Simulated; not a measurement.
# The substitutional impurity Ru_C in C (Fd-3m) at charge +1, part 2 of 2

One charge state (+1) of a substitutional impurity in C (Fd-3m), run in a cell of 128 host atoms with 1 C taken out and 1 Ru put in.

Plane-wave PAW DFT, PBEsol; relaxation and single points of a defect supercell at fixed charge in a uniform background.

So far: Set-up; Geometry, PBEsol.

## Step 3: Levels and charges at this geometry

Level of this step: plane-wave PAW DFT, PBEsol; single point of a charged defect supercell on the structure relaxed with PBEsol; PAW set soft_1.

Defect states can disperse in a cell of this size, so the energy is taken again at a 2×2×2 shifted mesh, on the relaxed structure. This run also reports how far each state near the gap is spread, and the spin density at the nuclei.

The sampling is now a 2×2×2 shifted mesh.

The input, qp1_M1.point/input.yaml:

```yaml
crystal:
  checkpoint: "../qp1_M1.relax.run"
  host: checkpoint
total_charge: 1
basis:
  ecutwfc: 420
  xc_grid: 2
hamiltonian:
  xc: pbesol
  pseudopotentials: { kind: paw, paw: { folder: soft_1 }, xc_functional: pbe }
kpoints:
  mp_grid: { grid: [2, 2, 2], shift: [0.5, 0.5, 0.5] }
magnetization:
  spin_polarized: true
  initial_magnetization: 1
  spin_locking: { lock_magnetization: hard }
scf:
  occupations: { method: fermi_dirac, width: 0.01 }
  max_iter: 100
output:
  forces: true
  eigenvalues: true
  charged_corrections:
    epsilon: 5.87
    static_epsilon: 5.87
    defect_position: [0.5, 0.5, 0.5]
  eigenstates: { localisation: true }
  populations: true
  efg: {}
  band_densities: [{ bands: [v1, v1] }, { bands: [c1, c1] }]
  write_density: true
  write_potential: true
  volumetric_format: npy
checkpoint:
  read: "../qp1_M1.relax.run"
  write: "../qp1_M1.point.run"
  compress: false
  write_wavefunctions: false
  write_every: 100000
```

The run is started by

```sh
$ dft run input.yaml --threads 4 --pin off --max-ram 7536MiB --backend cpu --events-out ev --progress --plain --runs-dir out
```

Numbers of over 12 decimals in the logs are rounded to 6 here.

What it wrote:

```text
[...]
crystal.checkpoint: the structure is that of <dir>, a `relax` run, at its step 13: its result, under pbesol at a charge of 1 e; 128 atoms read, 0 with a starting moment; crystal.structure_sha256 for this input is
Ru: output.efg is read without spin–orbit coupling, which moves field gradients at and beside such atoms by some per cent and up to a factor of two; PAW files take it under magnetization.noncollinear and magnetization.spin_orbit
[...]
Crystal: 128 atoms, lattice volume = 718.100 Å³
Basis set: ecut = 420 eV, 14163 PW (Γ), exchange–correlation on 144×144×144 points (8 copies of the dense FFT grid, shifted against one another)
Bands: 390, of which v1, the nominal top of the filled ones, is band 262 counted from 1 (261 counted from 0)
Symmetry: 1 space group operations
[...]
k-points: 4 of 8 (time reversal used)
[...]
Stability of the state it starts from, as read at its close in the collinear treatment: not read negative (Ritz values of 1 − χ₀K, real part plus size of imaginary part, from 1.1 to 1.4, by its mixing steps under no symmetry); [...]
Starting moments: Σ|m| = 1 μB on 128 of 128 sites; this step starts from the density that it was given
[...]
iter 1 solved again at ethr=9.04e-5 eV; its pass at ethr=3.10e-3 eV (dr2=4.73e-1 eV) is discarded
[...]
SCF iter  11: F=-37147.935360 eV  HF=-37147.935360 eV  |F-HF|=3.31e-9  |Δ(HF+E_count)|=   8.30e-9  Δρ=4.27e-7 (↑1.42e-7 ↓4.27e-7)  dr2=3.74e-9  dr2_m=2.47e-10  M=1.000 μB ∫|m|=1.059 μB  ethr=1.91e-11  ⟨swp⟩=13.9  Hψ=20726  notcnv=0
SCF 1 converged in 11 iterations: F = -37147.935360 eV  dr2 = 3.74e-9
[...]
SCF converged after 11 iterations
[...]
Magnetization: 1.0000 μB (262.0000 up, 261.0000 down)
Absolute magnetization: 1.0619 μB (∫|ρ↑−ρ↓|, with the PAW one-centre terms)
[...]
Per-site moments (μB) at R_I (Å): [(0.00133438, 0.633973), (0.0010988, 0.633836), (0.001334, 0.633678), [... 125 left out ...]
Free energy (F): -37147.935360 eV
[...]
Internal energy: -37147.932339 eV  (E = F + TS)
E sigma→0 (E₀):  -37147.933849 eV
Entropy (-TS):   -0.003021 eV (-0.024 meV/atom)
Fermi energy:    13.600641 (↑ 15.245207, ↓ 13.593917) eV
[...]
--- Forces (eV/Å), atoms counted from 1 ---
  atom   1  C      0.00757001     0.00756548     0.04249645
  atom   2  C     -0.00940279    -0.00892261    -0.04829531
  [... 51 atoms left out ...]
  atom  54  C     -0.37760044     0.08519665     0.01136510
  atom  55  C      0.14937259     0.02841827    -0.03781025
  [... 5 atoms left out ...]
  atom  61  C      0.22435107    -0.13438690     0.01418266
  [... 16 atoms left out ...]
  atom  78  C      0.08334845    -0.37643872     0.01084214
  [... 4 atoms left out ...]
  atom  83  C     -0.11606899    -0.11613670     0.22119895
  atom  84  C     -0.10947380    -0.11269030    -0.49505634
  atom  85  Ru     0.18027897     0.18717081     0.30604806
  atom  86  C      0.23628136     0.23468165    -0.23906324
  atom  87  C     -0.01539225    -0.01455854     0.21829583
  [... 21 atoms left out ...]
  atom 109  C     -0.13419927     0.22368609     0.01528470
  [... 19 atoms left out ...]
  max |Σ_I F_I| component: 2.48e-6 eV/Å
--- PAW observables at the nuclei: V_zz in 10²¹ V/m², potentials from the cell's mean, atoms counted from 1 ---
  [... 106 lines on atoms farther from the defect left out ...]
  atom  54  C  V_zz =    -0.953840   η = 0.0910   by run symmetry: allowed
            electrostatic potential = -420.145237 V   contact ρ = 860.748451 e/Å³   contact ρ_s (e/Å³): all electrons -0.040729, valence -0.041497
  atom  55  C  V_zz =    -0.311055   η = 0.9164   by run symmetry: allowed
[...]
atom  61  C  V_zz =    +0.280973   η = 0.4453   by run symmetry: allowed
[...]
atom  78  C  V_zz =    -0.954987   η = 0.0902   by run symmetry: allowed
[...]
atom  83  C  V_zz =    +0.303496   η = 0.4194   by run symmetry: allowed
[...]
atom  84  C  V_zz =    -1.060087   η = 0.2436   by run symmetry: allowed
[...]
atom  85  Ru V_zz =    +2.728706   η = 0.6175   by run symmetry: allowed
[...]
atom  86  C  V_zz =    -1.130364   η = 0.2932   by run symmetry: allowed
[...]
atom  87  C  V_zz =    +0.327662   η = 0.5086   by run symmetry: allowed
[...]
atom 109  C  V_zz =    +0.280006   η = 0.4467   by run symmetry: allowed
[...]
--- Charged-cell corrections in eV (Makov–Payne, q = +1.000 e, ε = 5.870) ---
[...]
E_corr1          = +0.395605  (monopole, q²α_M/2εL)
[...]
--- Band table (eV; the first three rows and the last of 8) ---
[...]
[... further k-points left out ...]
--- Löwdin populations: 128 sites ---
  site symbol       q [e]    m [muB]
     0      C      3.9815     0.0020
     1      C      3.9815     0.0016
  [... 51 atoms left out ...]
    53      C      4.0666    -0.0041
    54      C      3.9971     0.0124
  [... 5 atoms left out ...]
    60      C      3.9949     0.0177
  [... 16 atoms left out ...]
    77      C      4.0668    -0.0040
  [... 4 atoms left out ...]
    82      C      3.9969     0.0193
    83      C      4.0733    -0.0037
    84     Ru     15.2123     0.6116
    85      C      4.0822    -0.0027
    86      C      3.9936     0.0195
  [... 21 atoms left out ...]
   108      C      3.9948     0.0177
  [... 19 atoms left out ...]
  spilling = 0.003248 (of n_electrons = 523.000000)
--- Band densities, each state counted as filled ---
  window                                       electrons  max residual (eV)  cut levels
  bands: [v1, v1]                    1.000000 + 1.000000             9.3e-5           0
  bands: [c1, c1]                    1.000000 + 1.000000             6.9e-5           0
```

Run time: 4.5 min. Hardware: 4 threads of Arm Neoverse V1, shared host; peak memory 5.7 GiB; 17 min of CPU time.

Under PBEsol at a 2×2×2 shifted mesh the largest force component on this structure is 0.50 eV/Å, so it isn't at rest in these settings.

States next to the filling edge at the first k-point, on the run's own zero (eigenstates.tsv). The participation number counts the atoms that a state is spread over, of 128; bands count from 0.

| spin | band | energy (eV) | occupation | participation | largest share on | share |
| --- | --- | --- | --- | --- | --- | --- |
| down | 255 | 12.592 | 1.00 | 118.1 | Ru85 | 0.02 |
| down | 256 | 12.631 | 1.00 | 116.8 | Ru85 | 0.02 |
| down | 257 | 13.084 | 1.00 | 122.4 | Ru85 | 0.02 |
| down | 258 | 13.472 | 1.00 | 2.8 | Ru85 | 0.59 |
| down | 259 | 13.514 | 1.00 | 3.3 | Ru85 | 0.54 |
| down | 260 | 13.548 | 0.99 | 112.7 | Ru85 | 0.03 |
| down | 261 | 13.609 | 0.18 | 83.4 | Ru85 | 0.07 |
| down | 262 | 17.304 | 0.00 | 10.0 | Ru85 | 0.26 |
| down | 263 | 17.405 | 0.00 | 10.3 | Ru85 | 0.24 |
| down | 264 | 17.448 | 0.00 | 10.2 | Ru85 | 0.24 |
| down | 265 | 18.412 | 0.00 | 116.2 | C48 | 0.01 |
| up | 256 | 12.607 | 1.00 | 108.3 | Ru85 | 0.04 |
| up | 257 | 13.052 | 1.00 | 7.2 | Ru85 | 0.37 |
| up | 258 | 13.090 | 1.00 | 7.8 | Ru85 | 0.35 |
| up | 259 | 13.090 | 1.00 | 5.1 | Ru85 | 0.44 |
| up | 260 | 13.538 | 1.00 | 119.4 | Ru85 | 0.01 |
| up | 261 | 13.587 | 1.00 | 119.1 | Ru85 | 0.01 |
| up | 262 | 17.221 | 0.00 | 9.9 | Ru85 | 0.26 |
| up | 263 | 17.329 | 0.00 | 10.0 | Ru85 | 0.24 |
| up | 264 | 17.370 | 0.00 | 9.9 | Ru85 | 0.24 |
| up | 265 | 18.406 | 0.00 | 116.1 | C48 | 0.01 |
| up | 266 | 18.428 | 0.00 | 116.2 | C83 | 0.02 |

Valence electrons by atom (Löwdin), nearest atoms first, with the excess over far atoms of the same element, which can also hold differences between inequivalent host sites (the log counts sites from 0):

```csv
atom,distance from the centre (Å),electrons,excess
Ru85,0.03,15.212,-
C86,1.79,4.082,0.101
C84,1.82,4.073,0.092
C54,1.83,4.067,0.085
C78,1.83,4.067,0.085
C83,2.55,3.997,0.015
C61,2.56,3.995,0.013
C87,2.56,3.994,0.012
```

The largest moments in the atoms' spheres: Ru85 0.35, C87 0.01, C83 0.01, C61 0.01, C109 0.01, C91 0.01 μB.

Isotropic hyperfine couplings from the contact spin densities (Fermi contact term with core polarisation, no dipolar part), the largest:

```
atom  isotope  distance from the centre (Å)  contact spin density (e/Å³)  A (MHz)
 C83      13C                          2.55                       0.0915     15.2
 C87      13C                          2.56                       0.0886     14.8
Ru85    101Ru                          0.03                       -0.389     13.3
 C53      13C                          2.57                       0.0619     10.3
 C77      13C                          2.57                       0.0618     10.3
 C61      13C                          2.56                       0.0618     10.3
C109      13C                          2.56                       0.0617     10.3
 C93      13C                          2.57                       0.0607     10.1
C117      13C                          2.57                       0.0606     10.1
 C79      13C                          2.57                       0.0536      8.9
```

Spin density in the ac plane at fractional y = 0.500, through the centre, with atoms of C and Ru within 0.45 Å of it.

Ten even steps from '_' (0.00 e/Å³) to '@' (0.24 e/Å³), each cell a mean:
```
________________________________________________________
________________________________________________________
________________________________________________________
________________________________________________________
________________________________________________________
________________________________________________________
____________________________..__________________________
______________________________..________________________
________________________________________________________
______________________..::::..__________________________
______________________::++##++::________________________
______________________..++@@@@++..______________________
________________________::**@@%%==______________________
________________________..::====--..____________________
____________________________....________________________
________________________________________________________
________________________________________________________
____________________________....________________________
________________________________________________________
________________________________________________________
________________________________________________________
________________________________________________________
________________________________________________________
________________________________________________________
```
Columns run along a (10.1 Å), rows up along c (10.1 Å). Atoms in or near the plane, at fractional coordinates: C at (0.00, 0.00), C at (0.00, 0.25), C at (0.00, 0.50), C at (0.00, 0.75), C at (0.25, 0.00), C at (0.25, 0.25), C at (0.24, 0.50), C at (0.24, 0.75), C at (0.50, 0.00), C at (0.50, 0.25), Ru at (0.50, 0.50), C at (0.50, 0.75), C at (0.75, 0.00), C at (0.76, 0.24) and more.

Valence density in the ac plane at fractional y = 0.500, through the centre, with atoms of C and Ru within 0.45 Å of it. It is the smooth field of the valence electrons, not physical close to the nuclei.

Ten steps, logarithmic in the rise over the least value, from '_' (0 e/Å³) to '@' (10 e/Å³), each cell a mean:
```
**++==::::--++++++==::::--++++++==::::--++++++==::::--++
++++==::____--++++==::____--++++==::__..--++++==::__..--
==++==--....::==++==--....::==++==--..__::==++==--..__::
==++++====----====++====----==++++====----==++++====----
++++++++++++++++++++++++++++++++++++++++++++++++++++++++
++++==--==++++++++==--==++++++++==--==++++++++======++**
**++==::::--++**++==::::--++++++==::::--++++++==::::--++
++++==::__..--++++--..____--==++==::____--++++==::__..--
==++==--....--======::::..::--====--::..::--++==--..__::
==++++====--============++++==========----====++====----
++++++++++++++++++====**%%@@%%**====++++++++++++++++++++
**++======++****++==--++%%@@@@%%++----++++++++======++**
++++==::::==++++++==::::**@@@@@@##--::--++++++==::::--++
++++==::__..--++++==::__::++####**--____--==++==::____--
==++==--..__::==++==--..__::==++==--..__..--++==--..__::
==++++====----====++==--------======------====++====----
++++++++++++++++++++++++++++++++======++++++++++++++++++
++++======++**++++======++++++++======++**++++======++**
++++==::::--++++++==::::--++++++==--::==++++++==::::--++
++++==::____--++++==::__..--++++==::__..--++++==::____--
==++==--..__::==++==--..__::==++==--..__::--++==--..__::
==++++====----==++++====----==++++==------====++====----
++++++++++++++++++++++++++++++++++++++++++++++++++++++++
++++======++**++++======++**++++======++**++++======++**
```
Columns run along a (10.1 Å), rows up along c (10.1 Å). Atoms in or near the plane, at fractional coordinates: C at (0.00, 0.00), C at (0.00, 0.25), C at (0.00, 0.50), C at (0.00, 0.75), C at (0.25, 0.00), C at (0.25, 0.25), C at (0.24, 0.50), C at (0.24, 0.75), C at (0.50, 0.00), C at (0.50, 0.25), Ru at (0.50, 0.50), C at (0.50, 0.75), C at (0.75, 0.00), C at (0.76, 0.24) and more.

Electrostatic potential energy in the ac plane at fractional y = 0.500, through the centre, with atoms of C and Ru within 0.45 Å of it. With pseudopotentials it is smooth inside the atoms' cores, unlike the true potential.

Ten even steps from '0' (-51 eV) to '9' (14 eV), each cell a mean:
```
1379984137998412799841279984
7689999768999976899997689999
8779999977999997799999779999
8657988865798886579988657988
5766853576686347668645766863
0488850048896104888610488851
1379984138998523799841279984
7689998778999977899997689999
8789999878999998789999779999
8657988867875578668888656898
5766853578850015778645766764
0488850158960000699610378861
1379983138984000389851279984
7689998778998521489997689999
9789999978999987799999789999
8657999865799998789999657999
5766864576686468768745766864
0488861048885104878610488861
1379984137998412799841279984
7689999768999866899986579999
9779999977999997899999789999
8657998865799886579988757998
5766864576686457668645766764
0488861048885104888610488861
```
Columns run along a (10.1 Å; values clipped at the 3rd and 97th percentile), rows up along c (10.1 Å). Atoms in or near the plane, at fractional coordinates: C at (0.00, 0.00), C at (0.00, 0.25), C at (0.00, 0.50), C at (0.00, 0.75), C at (0.25, 0.00), C at (0.25, 0.25), C at (0.24, 0.50), C at (0.24, 0.75), C at (0.50, 0.00), C at (0.50, 0.25), Ru at (0.50, 0.50), C at (0.50, 0.75), C at (0.75, 0.00), C at (0.76, 0.24) and more.

From the caveats of place-levels on the PBEsol run of this state at a 2×2×2 shifted mesh, each cut to its opening words:

- charge +1 (1 μB): a band-filling correction moves a carrier to the host's band edge, which changes its energy by -0.310 eV

## Step 4: Outcome

```
charge                                                                 : +1
total moment                                                           : 1.00 μB, locked in the input
energy gained in the first finished relaxation of this state as set up : 16.67 eV, from the randomly displaced start
largest displacement from the ideal sites                              : 0.29 Å
neighbours of Ru85                                                     : C 1.81, C 1.81, C 1.82, C 1.82, C 2.54, C 2.54, C 2.54, C 2.56, C 2.56, C 2.56, C 2.56, C 2.57, C 2.58, C 2.58 Å
move of Ru85 off its site                                              : 0.03 Å
states at the filling edge                                             : filled in part
largest moment in an atom's sphere                                     : 0.35 μB on Ru85
```

**Reading.** At charge +1 the cell relaxes by 16.67 eV from its start (a figure that depends in part on that start) in its first finished relaxation; after the last one (PBEsol) atoms stand up to 0.29 Å from the ideal sites. place-levels (PBEsol) holds charge +1 at 1 μB, and puts (+1/0) at 0.00 eV (with band filling) above the valence top, with a gap of 4.02 eV. The energy fell by 16.674 eV from the randomly displaced start; against the sites as typed, C54 ends farthest off, by 0.29 Å, once the mean shift is taken out. Against a neutral run at the same places, place-levels reads the difference in charge as narrow (1.28 Å where it is widest against the cell, wide from 1.42 Å); the carrier so read can be that of either run. Under PBEsol at a 2×2×2 shifted mesh, some levels at the filling edge are filled in part, under a smearing of 0.01 eV. Under PBEsol at a 2×2×2 shifted mesh, the place-levels run that reads this state adds a band-filling term of -0.31 eV, which it does where it finds carriers beyond a band edge of the host. What this leaves open: PBEsol makes the gap too small and tends to spread out bound carriers; spin–orbit coupling, which can matter with heavy atoms, is left out; force components of up to 0.50 eV/Å remain in a run at the final settings.

[Logs are printed without paths, hosts, clocks, repeated set-up lines and the standing remarks that a program may print on its own settings, such as how far it seeks lower states.]

[Hosts, paths, dates, database ids (printed as entryN), source tags and the programs' standing remarks are cut or masked in the printed files.]

[A defect's name tells the site on which it was built; relaxed atoms can leave that site.]

[For some hosts the program warned that the k-mesh of the response run may be too coarse for force constants and the static dielectric constant; such warnings are not shown here.]
